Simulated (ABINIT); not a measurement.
## Excitons of LiCl (Fm-3m): kernels and approximations

How far does the k mesh set the exciton binding of LiCl (Fm-3m)?

Method: PBE and many-body steps on it, plane waves, in ABINIT 10.8.3.

Most raw output is cut from this account.

**1. Starting point**

Symmetry: Fm-3m, No. 225, cubic system. The conventional cell has a = 5.143 Å, b = 5.143 Å, c = 5.143 Å, α = 90.00°, β = 90.00°, γ = 90.00°. Nearest to Li lie 6 Cl at 2.57 Å. Nearest to Cl lie 6 Li at 2.57 Å. Farther neighbours and most contacts between anions are not listed.

The cell and positions come from the Crystallography Open Database and are kept as given unless a step says otherwise.

**2. Empty states on the mesh, 6×6×6 mesh, 199 bands**

This step: ABINIT 10.8.3; DFT, PBE, plane waves, norm-conserving pseudopotentials.

The sums over transitions need many empty states on a uniform mesh; this step solves for them.

run.abi

```
acell 3*1.0 Angstrom
rprim 
  0.000000000000 2.571500000000 2.571500000000
  2.571500000000 0.000000000000 2.571500000000
  2.571500000000 2.571500000000 -0.000000000000
ntypat 2
znucl 3 17
natom 2
typat 1 2
xred 
  0.000000000000 0.000000000000 0.000000000000
  0.500000000000 0.500000000000 0.500000000000
pp_dirpath "pseudos"
pseudos "Li.upf, Cl.upf"
ecut 33
ngkpt 6 6 6
nshiftk 1
shiftk 0 0 0
kptopt 1
chksymbreak 0
irdden 1
istwfk *1
nband 199
prtvol 0
optdriver 6
gwr_task "HDIAGO"
paral_kgb 0
occopt 1
indata_prefix "in"
outdata_prefix "out"
tmpdata_prefix "tmp"
```

Launch:

```console
> OMP_NUM_THREADS=1 mpirun -n 8 abinit run.abi > log
```

Elapsed: 14 s, on 8 MPI ranks of AMD EPYC 7B13 (Zen 3), shared host; peak memory 2.4 GiB.

This step gave:

```yaml
gap: 6.285 eV
k_of_the_valence_top: 0, 0, 0
k_of_the_conduction_bottom: 0, 0, 0
least_direct_gap: 6.285 eV
k_points_computed: 16
lowest_point_of_the_top_converged_band_above_the_valence_top: 168.3002 eV
```

On this mesh the gap is 6.285 eV.

The density comes from a self-consistent run that is not shown.

**3. Screening, 6×6×6 mesh, 191 bands, screening to 239.5 eV**

The RPA dielectric matrix is built and inverted for each q.

This step: RPA screening on PBE, plane waves, norm-conserving pseudopotentials.

Changes to run.abi since step 2:

```diff
@@ -20,10 +20,11 @@
 chksymbreak 0
-irdden 1
 istwfk *1
-nband 199
-prtvol 0
-optdriver 6
-gwr_task "HDIAGO"
-paral_kgb 0
 occopt 1
+irdwfk 1
+optdriver 3
+nband 191
+ecuteps 8.8
+inclvkb 2
+awtr 1
+symchi 1
 indata_prefix "in"
```

Elapsed: 59 s, on 8 MPI ranks; peak memory 2.2 GiB.

This step gave:

| Item | Value |
| --- | --- |
| ε∞ with local fields, on this mesh, along the program's q direction | 2.754 |
| the same without local fields | 3.252 |
| plasma frequency | 20.14 eV |
| plane waves in the screening matrix | 283 |

Local fields lower ε∞ by 15 %.

**4. Self-energy, 6×6×6 mesh, 191 bands, screening to 239.5 eV**

The self-energy is evaluated for the states that the input lists, and the levels follow from it, in one-shot runs by the linearised quasiparticle equation.

This step: G0W0 on PBE, plane waves, norm-conserving pseudopotentials.

Changes to run.abi since step 3:

```diff
@@ -23,8 +23,15 @@
 irdwfk 1
-optdriver 3
+optdriver 4
 nband 191
+gwcalctyp 0
+ecutsigx 33
+symsigma 1
+nkptgw 1
+kptgw 
+  0.0000000000 0.0000000000 0.0000000000
+bdgw 
+  3 9
 ecuteps 8.8
-inclvkb 2
-awtr 1
-symchi 1
+irdscr 1
+ppmodel 1
 indata_prefix "in"
```

It took 13 s on 8 MPI ranks; peak memory 2.4 GiB; 1.7 min of CPU time.

This step gave:

| Item | Value |
| --- | --- |
| G0W0 gap on the points computed | 9.008 eV |
| starting gap on the mesh | 6.285 eV |
| k of the valence top | 0, 0, 0 |
| k of the conduction bottom | 0, 0, 0 |
| least direct G0W0 gap on the computed points | 9.008 eV |

The gap on the mesh goes from 6.28 eV to 9.01 eV, a correction of +2.72 eV.

The gap opens by 2.723 eV; the next steps shift the empty bands rigidly by 2.723 eV.

**5. Excitons**

Light makes an electron and a hole together. The Bethe-Salpeter equation adds their screened attraction and their exchange, in a window of bands around the gap.

This step: Bethe-Salpeter equation on PBE with a scissors shift, plane waves, norm-conserving pseudopotentials.

Changes to run.abi since step 4:

```diff
@@ -23,15 +23,17 @@
 irdwfk 1
-optdriver 4
-nband 191
-gwcalctyp 0
-ecutsigx 33
-symsigma 1
-nkptgw 1
-kptgw 
-  0.0000000000 0.0000000000 0.0000000000
-bdgw 
-  3 9
-ecuteps 8.8
+optdriver 99
+bs_calctype 1
+mbpt_sciss 2.723 eV
+bs_loband 3
+nband 8
+bs_exchange_term 1
+bs_coulomb_term 11
+bs_coupling 0
+bs_algorithm 1
+bs_freq_mesh 0 15 0.1 eV
+zcut 0.15 eV
+ecuteps 4
+ecutwfn 16.5
+inclvkb 2
 irdscr 1
-ppmodel 1
 indata_prefix "in"
```

Elapsed: 38 s, on 8 MPI ranks; peak memory 0.73 GiB.

This step gave:

| Item | Value |
| --- | --- |
| direct gap of the transition levels | 9.008 eV |
| transitions in the window | 1944 |
| first strong exciton (over a fiftieth of the strongest listed) | 8.060 eV |
| lowest state | 8.060 eV |
| binding of the lowest state below the direct gap | 0.9477 eV |
| Coulomb term of one mesh cell | 0.7638 eV |

The binding is 1.2 times the screened Coulomb term of one mesh cell (0.76 eV), so it is not shown settled.

The lowest state lies at 8.060 eV, 0.948 eV under the direct gap.

Lines within 3 meV are set at the lowest of them, and the highest group, which the list may cut short, is left out. Lines of the exciton spectrum (strongest = 100):

```csv
position (eV),lines merged,"oscillator strength, relative"
8.060,1,61
8.076,2,100
8.536,1,63
8.568,1,58
8.571,1,58
8.826,1,0.0
8.832,2,0.0
8.896,2,0.0
8.929,3,0.5
```

The ε₂ has structure finer than the step of the table below, so its rows give means over 0.5 eV, whole bins alone (the curve runs from 0 to 15 eV). Peaks (eV: height): BSE 8.10: 8.10, 8.60: 8.44, 9.90: 3.88, 10.60: 3.56, 11.60: 4.47, 13.20: 4.65; no electron-hole interaction 9.80: 3.54, 10.80: 5.75, 11.40: 6.27, 12.40: 7.10, 12.90: 8.67; Kohn-Sham, no shift 7.10: 3.48, 8.10: 5.71, 8.70: 6.26, 10.20: 8.52.

Mean over the three Cartesian directions of q; broadening 0.15 eV; transition window only. Limits: finite bands, cutoff and mesh; exciton not shown settled in the k mesh. The ε₂ by photon energy; means over each step:

```csv
photon energy (eV),BSE,no electron-hole interaction,"Kohn-Sham, no shift"
0.5,0.00245,0.0015,0.00334
1.0,0.00497,0.00300,0.00682
1.5,0.00768,0.00462,0.0106
2.0,0.0107,0.00632,0.0148
2.5,0.0141,0.00819,0.0199
3.0,0.0182,0.0102,0.0260
3.5,0.0232,0.0126,0.0338
4.0,0.0295,0.0154,0.0443
4.5,0.0380,0.0186,0.0594
5.0,0.0498,0.0226,0.0834
5.5,0.0674,0.0277,0.130
6.0,0.0964,0.0341,0.316
6.5,0.151,0.0429,0.674
7.0,0.281,0.0553,2.67
7.5,0.848,0.0742,2.35
8.0,5.20,0.107,4.96
8.5,6.30,0.192,4.77
9.0,2.40,0.525,4.64
9.5,2.83,1.54,5.03
10.0,3.23,2.70,7.24
10.5,2.88,3.68,6.98
11.0,2.68,4.71,5.23
11.5,3.91,5.39,3.34
12.0,3.61,3.92,2.04
12.5,4.09,6.45,1.32
13.0,4.14,7.50,0.717
13.5,3.95,6.47,0.304
14.0,2.41,3.77,0.159
14.5,1.88,2.75,0.0827
```

**6. Triplet (no exchange term)**

Changes to run.abi since step 5:

```diff
@@ -27,4 +27,4 @@
 bs_loband 3
-nband 8
-bs_exchange_term 1
+nband 7
+bs_exchange_term 0
 bs_coulomb_term 11
@@ -32,3 +32,3 @@
 bs_algorithm 1
-bs_freq_mesh 0 15 0.1 eV
+bs_freq_mesh 0 13 0.1 eV
 zcut 0.15 eV
```

Run time: 15 s. Hardware: 8 MPI ranks; peak memory 0.69 GiB; 2 min of CPU time.

The lowest triplet lies at 7.997 eV; without spin-orbit coupling triplets are dark, so no spectrum is read.

**7. Beyond Tamm-Dancoff**

Changes to run.abi since step 6:

```diff
@@ -28,5 +28,5 @@
 nband 7
-bs_exchange_term 0
+bs_exchange_term 1
 bs_coulomb_term 11
-bs_coupling 0
+bs_coupling 1
 bs_algorithm 1
```

It took 77 s on 8 MPI ranks; peak memory 0.82 GiB.

Numbers from this step:

- direct gap of the transition levels: 9.008 eV
- transitions in the window: 1296
- lowest state: 8.07 eV
- binding of the lowest state below the direct gap: 0.9380 eV
- Coulomb term of one mesh cell: 0.7638 eV

The binding is 1.2 times the screened Coulomb term of one mesh cell (0.76 eV), so it is not shown settled.

The lowest state lies at 8.070 eV, 0.938 eV under the direct gap.

**8. Dielectric constant by perturbation theory**

The response to a uniform field gives ε∞, a yardstick for the screening that GW builds on its mesh.

This step: DFT, PBE, linear response to an electric field, plane waves, norm-conserving pseudopotentials.

run.abi

```
acell 3*1.0 Angstrom
rprim 
  0.000000000000 2.571500000000 2.571500000000
  2.571500000000 0.000000000000 2.571500000000
  2.571500000000 2.571500000000 -0.000000000000
ntypat 2
znucl 3 17
natom 2
typat 1 2
xred 
  0.000000000000 0.000000000000 0.000000000000
  0.500000000000 0.500000000000 0.500000000000
pp_dirpath "pseudos"
pseudos "Li.upf, Cl.upf"
ecut 33
ngkpt 8 8 8
nshiftk 1
shiftk 0.5 0.5 0.5
chksymbreak 0
ndtset 3
nband 5
occopt 1
istwfk *1
nstep 60
tolwfr1 1e-18
iscf2 -3
rfelfd2 2
kptopt2 2
getwfk2 1
tolwfr2 1e-18
rfelfd3 3
kptopt3 2
getwfk3 1
getddk3 2
tolvrs3 1e-08
rfdir 1 1 1
nqpt2 1
nqpt3 1
qpt 0 0 0
prtwf3 0
prtden 0
optforces1 0
optstress1 0
kptopt1 1
indata_prefix "in"
outdata_prefix "out"
tmpdata_prefix "tmp"
```

Wall time 42 s (8 MPI ranks); peak memory 0.78 GiB.

The field response gives a mean ε∞ of 2.95, which the model screening below takes as its input.

**9. Model screening**

This step: Bethe-Salpeter equation on PBE with a scissors shift, plane waves, norm-conserving pseudopotentials.

run.abi

```
acell 3*1.0 Angstrom
rprim 
  0.000000000000 2.571500000000 2.571500000000
  2.571500000000 0.000000000000 2.571500000000
  2.571500000000 2.571500000000 -0.000000000000
ntypat 2
znucl 3 17
natom 2
typat 1 2
xred 
  0.000000000000 0.000000000000 0.000000000000
  0.500000000000 0.500000000000 0.500000000000
pp_dirpath "pseudos"
pseudos "Li.upf, Cl.upf"
ecut 33
ngkpt 6 6 6
nshiftk 1
shiftk 0 0 0
kptopt 1
chksymbreak 0
istwfk *1
occopt 1
irdwfk 1
optdriver 99
bs_calctype 1
mbpt_sciss 2.723 eV
bs_loband 3
nband 8
bs_exchange_term 1
bs_coulomb_term 21
bs_coupling 0
bs_algorithm 2
bs_freq_mesh 0 15 0.1 eV
zcut 0.15 eV
ecuteps 4
ecutwfn 16.5
inclvkb 2
mdf_epsinf 2.95
irdden 1
bs_haydock_niter 300
bs_haydock_tol -0.02 0
indata_prefix "in"
outdata_prefix "out"
tmpdata_prefix "tmp"
```

Run time: 17 s. Hardware: 8 MPI ranks; peak memory 0.71 GiB; 2.2 min of CPU time.

This step gave:

| Quantity | Value |
| --- | --- |
| direct gap of the transition levels | 9.008 eV |
| transitions in the window | 1944 |
| Coulomb term of one mesh cell | 0.7124 eV |

The ε₂ has structure finer than the step of the table below, so its rows give means over 0.5 eV, whole bins alone (the curve runs from 0 to 15 eV). Peaks (eV: height): BSE 8.20: 5.56, 8.70: 10.1, 9.90: 4.19, 10.70: 3.51, 13.30: 4.98; no electron-hole interaction 9.80: 3.54, 10.80: 5.75, 11.40: 6.27, 12.40: 7.10, 12.90: 8.67; Kohn-Sham, no shift 7.10: 3.48, 8.10: 5.71, 8.70: 6.26, 10.20: 8.52.

Mean over the three Cartesian directions of q; broadening 0.15 eV; transition window only. Limits: finite bands, cutoff and mesh; exciton not shown settled in the k mesh. The ε₂ by photon energy; means over each step:

```csv
photon energy (eV),BSE,no electron-hole interaction,"Kohn-Sham, no shift"
0.5,0.00227,0.0015,0.00334
1.0,0.00461,0.00300,0.00682
1.5,0.00711,0.00462,0.0106
2.0,0.00985,0.00632,0.0148
2.5,0.0130,0.00819,0.0199
3.0,0.0166,0.0102,0.0260
3.5,0.0210,0.0126,0.0338
4.0,0.0266,0.0154,0.0443
4.5,0.0338,0.0186,0.0594
5.0,0.0437,0.0226,0.0834
5.5,0.0580,0.0277,0.130
6.0,0.0803,0.0341,0.316
6.5,0.119,0.0429,0.674
7.0,0.203,0.0553,2.67
7.5,0.471,0.0742,2.35
8.0,2.79,0.107,4.96
8.5,6.03,0.192,4.77
9.0,3.90,0.525,4.64
9.5,2.97,1.54,5.03
10.0,3.66,2.70,7.24
10.5,2.75,3.68,6.98
11.0,2.53,4.71,5.23
11.5,3.37,5.39,3.34
12.0,3.75,3.92,2.04
12.5,4.23,6.45,1.32
13.0,4.33,7.50,0.717
13.5,4.42,6.47,0.304
14.0,2.98,3.77,0.159
14.5,2.03,2.75,0.0827
```

**10. Empty states on the mesh, 8×8×8 mesh, 19 bands**

This step: DFT, PBE, plane waves, norm-conserving pseudopotentials.

run.abi

```
acell 3*1.0 Angstrom
rprim 
  0.000000000000 2.571500000000 2.571500000000
  2.571500000000 0.000000000000 2.571500000000
  2.571500000000 2.571500000000 -0.000000000000
ntypat 2
znucl 3 17
natom 2
typat 1 2
xred 
  0.000000000000 0.000000000000 0.000000000000
  0.500000000000 0.500000000000 0.500000000000
pp_dirpath "pseudos"
pseudos "Li.upf, Cl.upf"
ecut 33
ngkpt 8 8 8
nshiftk 1
shiftk 0.11 0.21 0.31
kptopt 3
chksymbreak 0
iscf -2
irdden 1
istwfk *1
nband 19
nbdbuf 4
tolwfr 1e-09
nstep 60
prtvol 0
indata_prefix "in"
outdata_prefix "out"
tmpdata_prefix "tmp"
```

Run time: 37 s. Hardware: 8 MPI ranks; peak memory 0.83 GiB.

Numbers from this step:

- gap: 6.327 eV
- k of the valence top: 0.0138, 0.0263, 0.0388
- k of the conduction bottom: 0.0138, 0.0263, 0.0388
- least direct gap: 6.327 eV
- k points computed: 512
- lowest point of the top converged band, above the valence top: 16.60 eV

On this mesh the gap is 6.327 eV.

**11. Denser, shifted k mesh (8×8×8)**

This step: Bethe-Salpeter equation on PBE with a scissors shift, plane waves, norm-conserving pseudopotentials.

Changes to run.abi since step 10:

```diff
@@ -20,10 +20,23 @@
 chksymbreak 0
-iscf -2
+istwfk *1
+occopt 1
+irdwfk 1
+optdriver 99
+bs_calctype 1
+mbpt_sciss 2.723 eV
+bs_loband 3
+nband 9
+bs_exchange_term 1
+bs_coulomb_term 21
+bs_coupling 0
+bs_algorithm 2
+bs_freq_mesh 0 15 0.1 eV
+zcut 0.15 eV
+ecuteps 3
+ecutwfn 16.5
+inclvkb 2
+mdf_epsinf 2.95
 irdden 1
-istwfk *1
-nband 19
-nbdbuf 4
-tolwfr 1e-09
-nstep 60
-prtvol 0
+bs_haydock_niter 300
+bs_haydock_tol -0.02 0
 indata_prefix "in"
```

Wall time 4 min (8 MPI ranks); peak memory 3.4 GiB; 32 min of CPU time.

This step gave:

```yaml
direct_gap_of_the_transition_levels: 9.050 eV
transitions_in_the_window: 6144
coulomb_term_of_one_mesh_cell: 0.5343 eV
```

The ε₂ has structure finer than the step of the table below, so its rows give means over 0.5 eV, whole bins alone (the curve runs from 0 to 15 eV). Peaks (eV: height): BSE 8.30: 11.7, 10.50: 4.48, 11.70: 6.16; no electron-hole interaction 10.60: 4.55, 11.70: 5.98, 12.60: 7.25; Kohn-Sham, no shift 7.80: 4.57, 9.00: 5.97, 9.90: 7.28.

Mean over the three Cartesian directions of q; broadening 0.15 eV; transition window only. Limits: finite bands, cutoff and mesh; exciton not shown settled in the k mesh. ε₂ against photon energy; means over each step:

```csv
photon energy (eV),BSE,no electron-hole interaction,"Kohn-Sham, no shift"
0.5,0.00269,0.00156,0.00349
1.0,0.00548,0.00316,0.00705
1.5,0.00846,0.00482,0.0109
2.0,0.0118,0.00660,0.0153
2.5,0.0155,0.00852,0.0204
3.0,0.0200,0.0107,0.0266
3.5,0.0254,0.0131,0.0343
4.0,0.0322,0.0160,0.0447
4.5,0.0412,0.0193,0.0593
5.0,0.0536,0.0234,0.0818
5.5,0.0719,0.0285,0.122
6.0,0.101,0.0350,0.231
6.5,0.152,0.0437,0.634
7.0,0.262,0.0557,1.94
7.5,0.606,0.0737,3.58
8.0,3.70,0.103,4.06
8.5,8.47,0.166,4.69
9.0,5.18,0.400,5.70
9.5,2.76,1.21,5.22
10.0,2.54,2.87,6.91
10.5,3.99,4.22,6.54
11.0,2.73,4.06,4.99
11.5,4.68,5.45,4.80
12.0,4.64,5.30,3.79
12.5,4.23,6.35,2.39
13.0,3.58,6.63,1.49
13.5,3.70,5.94,0.813
14.0,2.87,4.66,0.446
14.5,2.04,4.38,0.245
```

**12. Empty states on the mesh, 10×10×10 mesh, 19 bands**

This step: DFT, PBE, plane waves, norm-conserving pseudopotentials.

run.abi

```
acell 3*1.0 Angstrom
rprim 
  0.000000000000 2.571500000000 2.571500000000
  2.571500000000 0.000000000000 2.571500000000
  2.571500000000 2.571500000000 -0.000000000000
ntypat 2
znucl 3 17
natom 2
typat 1 2
xred 
  0.000000000000 0.000000000000 0.000000000000
  0.500000000000 0.500000000000 0.500000000000
pp_dirpath "pseudos"
pseudos "Li.upf, Cl.upf"
ecut 33
ngkpt 10 10 10
nshiftk 1
shiftk 0.11 0.21 0.31
kptopt 3
chksymbreak 0
iscf -2
irdden 1
istwfk *1
nband 19
nbdbuf 4
tolwfr 1e-09
nstep 60
prtvol 0
indata_prefix "in"
outdata_prefix "out"
tmpdata_prefix "tmp"
```

Elapsed: 69 s, on 8 MPI ranks; peak memory 1.1 GiB.

This step gave:

```
gap                                                           : 6.310 eV
k of the valence top                                          : -0.089, -0.079, -0.169
k of the conduction bottom                                    : 0.011, 0.021, 0.031
least direct gap                                              : 6.312 eV
k points computed                                             : 1000
lowest point of the top converged band, above the valence top : 16.56 eV
```

On this mesh the gap is 6.310 eV.

[end of part 1 of 2]

[Paths, hosts, dates, memory and timing lines, banners, echoed tables and standing remarks are left out of the program output.]

[Logs are printed without paths, hosts, clocks, repeated set-up lines and the standing remarks that a program may print on its own settings, such as how far it seeks lower states.]

[Runs of the session that timed out or met a known fault of the program may be left out.]

[Hosts, paths, dates, database ids (printed as entryN), source tags and the programs' standing remarks are cut or masked in the printed files.]

[G0W0 gaps are taken among the corrected bands and points alone; a level outside them can change the order at an edge.]

[Where the unnamed code stands beside ABINIT at settings called matched, ABINIT's density can come from a denser mesh and the files from another edition; pairs whose starting gaps differed by over 0.03 eV were left out, so agreement reads better than it is.]
